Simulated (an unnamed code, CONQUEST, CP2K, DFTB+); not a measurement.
## CP2K runs on Rb2P3 with one vacancy (79 atoms)

Aim: run Rb2P3 with one vacancy (79 atoms) in CP2K and see how near its forces come to a plane-wave reference.

Method: the method is named at each step, in CP2K 2026.2.

## 1. The structure

The cell holds 79 atoms: 32 Rb and 47 P. Its edges and angles: a = 18.020 Å, b = 9.641 Å, c = 14.629 Å, α = 90.0°, β = 90.0°, γ = 90.0°. It derives from Rb2P3 (Fmmm (measured, COD)), repeated 2×1×1. Fmmm (COD entry) Rb2P3 (cell 9.01, 9.641, 14.63, 90, 90, 90), 2 x 1 x 1 conventional cells, 1 P removed at random; not relaxed, displaced by a Gaussian of 0.02 Å. Then every atom was moved at random, 0.05 Å r.m.s. a Cartesian component.

The yardstick, on the same geometry:

| Quantity | Value |
| --- | --- |
| method | Kohn-Sham DFT, PBE, PAW, plane waves (unnamed code); cutoff 420 eV, Γ point, fermi-dirac smearing of 0.05 eV; PAW set soft_2 |
| r.m.s. force component | 0.7725 eV/Å |
| longest force | 4.656 eV/Å |
| pressure | 1.082 GPa |
| SCF cycles | 24 |
| time | 49 s on 4 threads of Intel Xeon Platinum 8259CL at 2.50GHz (Skylake/Cascade Lake), shared host |
| CPU time | 2.9 min |

## 2. PBE, DZVP-MOLOPT-SR, 600/60 Ry, diagonalisation

Method: Kohn-Sham DFT, PBE, GTH-PBE pseudopotentials, Gaussian and plane waves, DZVP-MOLOPT-SR-GTH, diagonalisation.

Input file input.inp:

```
&GLOBAL
  PROJECT cell
  RUN_TYPE ENERGY_FORCE
  PRINT_LEVEL LOW
&END GLOBAL
&FORCE_EVAL
  METHOD QS
  STRESS_TENSOR ANALYTICAL
  &DFT
    BASIS_SET_FILE_NAME BASIS_MOLOPT
    POTENTIAL_FILE_NAME GTH_POTENTIALS
    &MGRID
      CUTOFF 600
      REL_CUTOFF 60
      NGRIDS 5
    &END MGRID
    &QS
      EPS_DEFAULT 1.0E-12
    &END QS
    &SCF
      SCF_GUESS ATOMIC
      EPS_SCF 1.0E-06
      MAX_SCF 200
      ADDED_MOS 45
      &DIAGONALIZATION
        ALGORITHM STANDARD
      &END DIAGONALIZATION
      &SMEAR ON
        METHOD FERMI_DIRAC
        ELECTRONIC_TEMPERATURE [K] 580
      &END SMEAR
      &MIXING
        METHOD BROYDEN_MIXING
        ALPHA 0.15
        NBROYDEN 8
      &END MIXING
      &PRINT
        &RESTART OFF
        &END RESTART
      &END PRINT
    &END SCF
    &XC
      &XC_FUNCTIONAL PBE
      &END XC_FUNCTIONAL
    &END XC
    &PRINT
      &MULLIKEN ON
      &END MULLIKEN
      &HIRSHFELD ON
        SHAPE_FUNCTION DENSITY
      &END HIRSHFELD
      &MO ON
        EIGENVALUES T
        OCCUPATION_NUMBERS T
        MO_INDEX_RANGE 251 274
        &EACH
          QS_SCF 0
        &END EACH
        ADD_LAST NUMERIC
      &END MO
    &END PRINT
  &END DFT
  &SUBSYS
    &CELL
      A 18.02000 0.00000 0.00000
      B 0.00000 9.64100 0.00000
      C 0.00000 0.00000 14.62900
    &END CELL
    &COORD
      Rb 4.54356 2.05103 14.49017
      Rb 4.57888 7.51988 0.00059
      Rb 4.51833 6.82689 7.36438
      Rb 4.49761 2.66255 7.30631
      Rb 17.92197 2.13249 7.30411
      Rb 0.04415 7.48373 7.35444
      Rb 0.00126 6.93390 14.57107
      Rb 0.00541 2.64279 14.60355
      Rb 6.70164 7.20964 3.68665
      Rb 2.33539 2.44216 3.70406
      Rb 2.33233 7.19479 10.96604
      Rb 6.66704 2.44862 10.91411
      Rb 2.26890 2.44891 11.02295
      Rb 6.69533 7.24646 10.91674
      Rb 6.72470 2.50714 3.64891
      Rb 2.31845 7.30932 3.64423
      P 6.35836 0.08041 6.35381
      P 2.64498 9.62461 6.25200
      P 2.55704 9.62133 8.40363
      P 6.27078 0.06585 8.42674
      P 6.39692 4.82397 13.54631
      P 2.69543 4.81848 13.55860
      P 2.55001 4.79244 1.14165
      P 6.39187 4.89098 1.18275
      P 2.00112 9.59868 13.50886
      P 7.16115 9.56416 13.59531
      P 7.18962 9.55683 1.03910
      P 1.87462 0.01967 1.12848
      P 1.94093 4.75465 6.31753
      P 7.08078 4.76709 6.31432
      P 7.20151 4.83853 8.55270
      P 1.78542 4.80642 8.40802
      P 4.58501 9.61198 5.14575
      P 4.54338 9.62905 9.45575
      P 4.55095 4.82966 12.40276
      P 4.51707 4.75051 2.20839
      P 17.93026 0.06768 12.49083
      P 17.99423 0.01147 2.19918
      P 17.99513 4.72467 5.14165
      P 18.01622 4.78174 9.44653
      Rb 13.51860 2.11215 14.58438
      Rb 13.43751 7.48739 0.00029
      Rb 13.49013 7.03128 7.36000
      Rb 13.52852 2.78509 7.35707
      Rb 8.92585 2.10367 7.23799
      Rb 9.03108 7.44652 7.30587
      Rb 8.91972 6.91684 14.62212
      Rb 8.96783 2.68618 14.54269
      Rb 15.70209 7.24666 3.60561
      Rb 11.20466 2.35433 3.62009
      Rb 11.26322 7.15112 10.98345
      Rb 15.84877 2.45479 10.98097
      Rb 11.24250 2.39164 10.92947
      Rb 15.78426 7.16182 10.87125
      Rb 15.85183 2.48535 3.55251
      Rb 11.27908 7.22333 3.75541
[... 19 atom lines left out ...]
      P 8.99072 0.08166 12.54685
      P 9.13362 9.63917 2.12998
      P 9.01883 4.86051 5.11547
      P 8.94224 4.82233 9.40469
    &END COORD
    &KIND Rb
      BASIS_SET DZVP-MOLOPT-SR-GTH-q9
      POTENTIAL GTH-PBE-q9
    &END KIND
    &KIND P
      BASIS_SET DZVP-MOLOPT-SR-GTH-q5
      POTENTIAL GTH-PBE-q5
    &END KIND
  &END SUBSYS
  &PRINT
    &FORCES ON
    &END FORCES
    &STRESS_TENSOR ON
    &END STRESS_TENSOR
  &END PRINT
&END FORCE_EVAL
```

Launch:

```bash
OMP_NUM_THREADS=2 cp2k.psmp -i input.inp > output.txt
```

Numbers of over 12 decimals in the logs are rounded to 6 here.

The program printed:

```text
CP2K| version string:                                       CP2K version 2026.2
 CP2K| Input file name                                                 input.inp
 GLOBAL| Basis set file name                                        BASIS_MOLOPT
 GLOBAL| Potential file name                                      GTH_POTENTIALS
 GLOBAL| Run type                                                   ENERGY_FORCE
 GLOBAL| Total number of message passing processes                             1
 GLOBAL| Number of threads for this process                                    2
 TOTAL NUMBERS AND MAXIMUM NUMBERS
  Total number of            - Atomic kinds:                                   2
                             - Atoms:                                         79
                             - Shell sets:                                    79
                             - Shells:                                       427
                             - Primitive Cartesian functions:                412
                             - Cartesian basis functions:                   1138
                             - Spherical basis functions:                   1059
  Maximum angular momentum of- Orbital basis functions:                        2
                             - Local part of the GTH pseudopotential:          2
                             - Non-local part of the GTH pseudopotential:      3
 SCF PARAMETERS         Density guess:                                    ATOMIC
                        max_scf:                                             200
                        eps_scf:                                        1.00E-06
                        added MOs                                        45    0
                        Mixing method:                            BROYDEN_MIXING
                                                charge density mixing in g-space
                        Smear method:                                FERMI_DIRAC
                        Electronic temperature [K]:                        580.0
                        Electronic temperature [a.u.]:                  1.84E-03
                        Accuracy threshold:                             1.00E-10
 Extrapolation method: initial_guess
 Number of electrons:                                                        523
 Number of occupied orbitals:                                                262
 Number of molecular orbitals:                                               307
 Number of orbital functions:                                               1059
 Number of independent orbital functions:                                   1059
 SCF WAVEFUNCTION OPTIMIZATION
  Step     Update method      Convergence         Total energy    Change
     1 NoMix/Diag. 0.15E+00     0.91628467     -1086.1396352358 -1.09E+03
     2 Broy./Diag. 0.15E+00     0.20141768     -1074.4309350462  1.17E+01
     3 Broy./Diag. 0.15E+00     0.22621691     -1078.1796246398 -3.75E+00
     4 Broy./Diag. 0.15E+00     0.02767609     -1082.4418528744 -4.26E+00
[...]
23 Broy./Diag. 0.15E+00     0.00000173     -1082.1226159789 -8.89E-06
    24 Broy./Diag. 0.15E+00     0.00000093     -1082.1226151289  8.50E-07
  *** SCF run converged in    24 steps ***
  Electronic density on regular grids:       -522.9999999998        0.0000000002
  Core density on regular grids:              522.9999999993       -0.0000000007
  Total charge density on r-space grids:       -0.0000000005
  Total charge density g-space grids:          -0.0000000005
  Overlap energy of the core charge distribution:               2.85052e-08
  Self energy of the core charge distribution:              -2263.064298
  Core Hamiltonian energy:                                    499.737792
  Hartree energy:                                             881.106648
  Exchange-correlation energy:                               -199.899156
  Electronic entropic energy:                                  -0.0036019
  Fermi energy:                                                 0.156957
  Total energy:                                             -1082.122615
  Total energy (extrapolated to T->0):                      -1082.120814
 MO| EIGENVALUES AND OCCUPATION NUMBERS
 MO|
 MO|  Index      Eigenvalue [a.u.]        Eigenvalue [eV]             Occupation
 MO|    251               0.123225               3.353131               2.000000
 MO|    252               0.126233               3.434982               2.000000
 MO|    253               0.126977               3.455225               2.000000
[...]
MO|    273               0.193885               5.275878               0.000000
 MO|    274               0.196356               5.343119               0.000000
 MO| Sum:                                                             523.000000
 MO| E(Fermi):            0.156957 a.u.          4.271018 eV
 !-----------------------------------------------------------------------------!
                     Mulliken Population Analysis
 #  Atom  Element  Kind  Atomic population                           Net charge
       1     Rb       1          8.534615                              0.465385
       2     Rb       1          8.563198                              0.436802
       3     Rb       1          8.527225                              0.472775
[...]
78     P        2          5.316033                             -0.316033
      79     P        2          5.263431                             -0.263431
 # Total charge                            523.000000                  0.000000
 !-----------------------------------------------------------------------------!
 !-----------------------------------------------------------------------------!
                           Hirshfeld Charges
  #Atom  Element  Kind  Ref Charge     Population                    Net charge
      1       Rb     1       9.000          8.749                         0.251
      2       Rb     1       9.000          8.756                         0.244
      3       Rb     1       9.000          8.743                         0.257
[...]
78       P      2       5.000          5.182                        -0.182
     79       P      2       5.000          5.171                        -0.171
  Total Charge                                                            0.001
 !-----------------------------------------------------------------------------!
 ENERGY| Total FORCE_EVAL ( QS ) energy [hartree]          -1082.122606
 FORCES| Atomic forces [hartree/bohr]
 FORCES|   Atom     x               y               z               |f|
 FORCES|      1  2.11974649E-04  3.69351122E-03  4.22197859E-03   5.61356051E-03
 FORCES|      2 -3.22618534E-03 -1.99744963E-03  1.25375569E-03   3.99624577E-03
 FORCES|      3 -6.85764630E-04  5.49360009E-03 -1.24184636E-03   5.67380802E-03
[...]
FORCES|     78 -1.83818219E-02 -1.44128557E-03  9.74554369E-03   2.08553183E-02
 FORCES|     79  7.15567773E-02 -2.97425167E-03  5.44101909E-02   8.99426897E-02
 FORCES| Sum    -5.00371822E-05 -3.15507198E-05 -1.06976662E-04
 FORCES| Total atomic force                                       1.22242275E-04
 STRESS| Analytical stress tensor [bar]
 STRESS|                        x                   y                   z
 STRESS|      x        1.67947847753E+04  -1.60978650761E+02   2.05489089552E+03
 STRESS|      y       -1.60978650761E+02   1.25985275855E+04  -7.27420462016E+02
 STRESS|      z        2.05489089552E+03  -7.27420462016E+02   1.10325200121E+04
 STRESS| 1/3 Trace                                             1.34752774576E+04
```

Hardware: 2 threads of Intel Xeon Platinum 8259CL at 2.50GHz (Skylake/Cascade Lake), shared host.

Banners, paths, timers and routine set-up lines are dropped from the logs unmarked, and long logs keep their key lines alone; longer cuts are marked.

Against the reference:

```
r.m.s. force component                  : 0.7825 eV/Å
r.m.s. difference of force components   : 20.63 meV/Å
longest difference of force vectors     : 74.58 meV/Å
force difference over r.m.s. force      : 2.671 %
slope of forces against the reference's : 1.013
correlation of force components         : 0.9997
pressure                                : 1.347 GPa
pressure difference                     : 0.2653 GPa
```

Length of the force difference by element (eV/Å):

| element | atoms | mean | most |
| --- | --- | --- | --- |
| P | 47 | 0.037 | 0.075 |
| Rb | 32 | 0.024 | 0.057 |

The surroundings of Rb54, which has 7 bonded neighbours where the commonest count for Rb is 8, nearest first, numbered as they follow in the input and with coordinates relative to it.

| atom | x | y | z | distance (Å) | bonds | Hirshfeld charge (e) | Fx | Fy | Fz (eV/Å) |
| --- | --- | --- | --- | --- | --- | --- | --- | --- | --- |
| Rb54 | 0.00 | 0.00 | 0.00 | 0.00 | 7 | 0.29 | -0.17 | 0.12 | 0.16 |
| P70 | 0.39 | -2.21 | -2.47 | 3.34 | 8 | -0.18 | -0.63 | -0.18 | -0.17 |
| P60 | -0.41 | 2.48 | -2.46 | 3.52 | 8 | -0.19 | -0.19 | 0.14 | 0.24 |
| P40 | 2.23 | -2.38 | -1.42 | 3.56 | 8 | -0.18 | -0.77 | 0.01 | 0.97 |
| P65 | 0.38 | 2.41 | 2.63 | 3.59 | 8 | -0.17 | -1.39 | -0.09 | 1.86 |
| P74 | -2.27 | -2.37 | 1.69 | 3.69 | 7 | -0.31 | -0.08 | 0.04 | -0.44 |
| P37 | 2.15 | 2.55 | 1.62 | 3.70 | 8 | -0.19 | 2.52 | 0.06 | -1.04 |
| P73 | -2.34 | 2.60 | -1.29 | 3.73 | 8 | -0.16 | 0.91 | -0.26 | -0.95 |
| Rb43 | -2.29 | -0.13 | -3.51 | 4.20 | 10 | 0.24 | 0.03 | -0.18 | -0.01 |
| Rb6 | 2.28 | 0.32 | -3.52 | 4.20 | 10 | 0.24 | -0.03 | 0.10 | -0.18 |

Forces lie 2.7 % from the reference's.

## 3. PBE, DZVP-MOLOPT-SR, 300/60 Ry, diagonalisation

Method: Kohn-Sham DFT, PBE, GTH-PBE pseudopotentials, Gaussian and plane waves, DZVP-MOLOPT-SR-GTH, diagonalisation.

input.inp, as its differences from that of step 2:

```diff
@@ -12,5 +12,4 @@
     &MGRID
-      CUTOFF 600
+      CUTOFF 300
       REL_CUTOFF 60
-      NGRIDS 5
     &END MGRID
@@ -68,5 +67,6 @@
     &END CELL
-    &COORD
-[... 79 atom lines left out: the same atoms as in the first run ...]
-    &END COORD
+    &TOPOLOGY
+      COORD_FILE_NAME structure.xyz
+      COORD_FILE_FORMAT XYZ
+    &END TOPOLOGY
     &KIND Rb
```

Input file structure.xyz:

```xyz
79

Rb 4.54356 2.05103 14.49017
Rb 4.57888 7.51988 0.00059
Rb 4.51833 6.82689 7.36438
Rb 4.49761 2.66255 7.30631
Rb 17.92197 2.13249 7.30411
Rb 0.04415 7.48373 7.35444
Rb 0.00126 6.93390 14.57107
Rb 0.00541 2.64279 14.60355
Rb 6.70164 7.20964 3.68665
Rb 2.33539 2.44216 3.70406
Rb 2.33233 7.19479 10.96604
Rb 6.66704 2.44862 10.91411
Rb 2.26890 2.44891 11.02295
Rb 6.69533 7.24646 10.91674
Rb 6.72470 2.50714 3.64891
Rb 2.31845 7.30932 3.64423
P 6.35836 0.08041 6.35381
P 2.64498 9.62461 6.25200
P 2.55704 9.62133 8.40363
P 6.27078 0.06585 8.42674
[... 55 atom lines left out ...]
P 8.99072 0.08166 12.54685
P 9.13362 9.63917 2.12998
P 9.01883 4.86051 5.11547
P 8.94224 4.82233 9.40469
```

The program printed:

```text
CP2K| version string:                                       CP2K version 2026.2
 CP2K| Input file name                                                 input.inp
 GLOBAL| Basis set file name                                        BASIS_MOLOPT
 GLOBAL| Potential file name                                      GTH_POTENTIALS
 GLOBAL| Run type                                                   ENERGY_FORCE
 GLOBAL| Total number of message passing processes                             1
 GLOBAL| Number of threads for this process                                    2
[... lines left out ...]
                        Smear method:                                FERMI_DIRAC
[... lines left out ...]
 Number of electrons:                                                        523
[... lines left out ...]
  Step     Update method    Convergence         Total energy    Change
[... lines left out ...]
  *** SCF run converged in    24 steps ***
[... lines left out ...]
  Fermi energy:                                                 0.156957
  Total energy:                                             -1082.122701
  Total energy (extrapolated to T->0):                      -1082.120900
[... lines left out ...]
 MO| E(Fermi):            0.156957 a.u.          4.271025 eV
[... lines left out ...]
     79       P      2       5.000          5.171                        -0.171
  Total Charge                                                            0.001
 !-----------------------------------------------------------------------------!
 ENERGY| Total FORCE_EVAL ( QS ) energy [hartree]          -1082.122692
 FORCES| Atomic forces [hartree/bohr]
 FORCES|   Atom     x               y               z               |f|
 FORCES|      1  1.66958431E-04  3.72444087E-03  4.21968726E-03   5.63072779E-03
 FORCES|      2 -3.15597985E-03 -2.08119953E-03  1.24909215E-03   3.98143586E-03
 FORCES|      3 -7.56467068E-04  5.48973265E-03 -1.19923685E-03   5.66988325E-03
[...]
FORCES|     78 -1.83816664E-02 -1.44129340E-03  9.74568623E-03   2.08552484E-02
 FORCES|     79  7.15569367E-02 -2.97415870E-03  5.44100609E-02   8.99427348E-02
 FORCES| Sum    -3.30602481E-04  1.39619829E-04  4.84942075E-05
 FORCES| Total atomic force                                       3.62137247E-04
 STRESS| Analytical stress tensor [bar]
 STRESS|                        x                   y                   z
 STRESS|      x        1.68037062624E+04  -1.60553781694E+02   2.05499026028E+03
 STRESS|      y       -1.60553781694E+02   1.26023621919E+04  -7.27445086855E+02
 STRESS|      z        2.05499026028E+03  -7.27445086855E+02   1.10381281408E+04
 STRESS| 1/3 Trace                                             1.34813988651E+04
```

Compared with the plane-wave run:

```yaml
r_m_s_force_component: 0.7825 eV/Å
r_m_s_difference_of_force_components: 20.59 meV/Å
longest_difference_of_force_vectors: 74.57 meV/Å
force_difference_over_r_m_s_force: 2.666 %
slope_of_forces_against_the_reference_s: 1.013
correlation_of_force_components: 0.9997
pressure: 1.348 GPa
pressure_difference: 0.2659 GPa
energy_less_the_same_level_run_s: -0.0295 meV/atom
r_m_s_force_difference_from_the_same_level_run: 1.87 meV/Å
```

This is a coarse setting, run to see what it loses.

Against the first run (2.7 %), the force difference from the reference is 2.7 %: the change moves forces by 1.9 meV/Å r.m.s., so most of the difference comes from elsewhere.

(Part 1 of 2 ends here.)

[Also dropped from logs without a mark: logging warnings of Python, and SIESTA's first energy breakdown and zero terms.]

[Logs are printed without paths, hosts, clocks, repeated set-up lines and the standing remarks that a program may print on its own settings, such as how far it seeks lower states.]

[Hosts, paths, dates, database ids (printed as entryN), source tags and the programs' standing remarks are cut or masked in the printed files.]
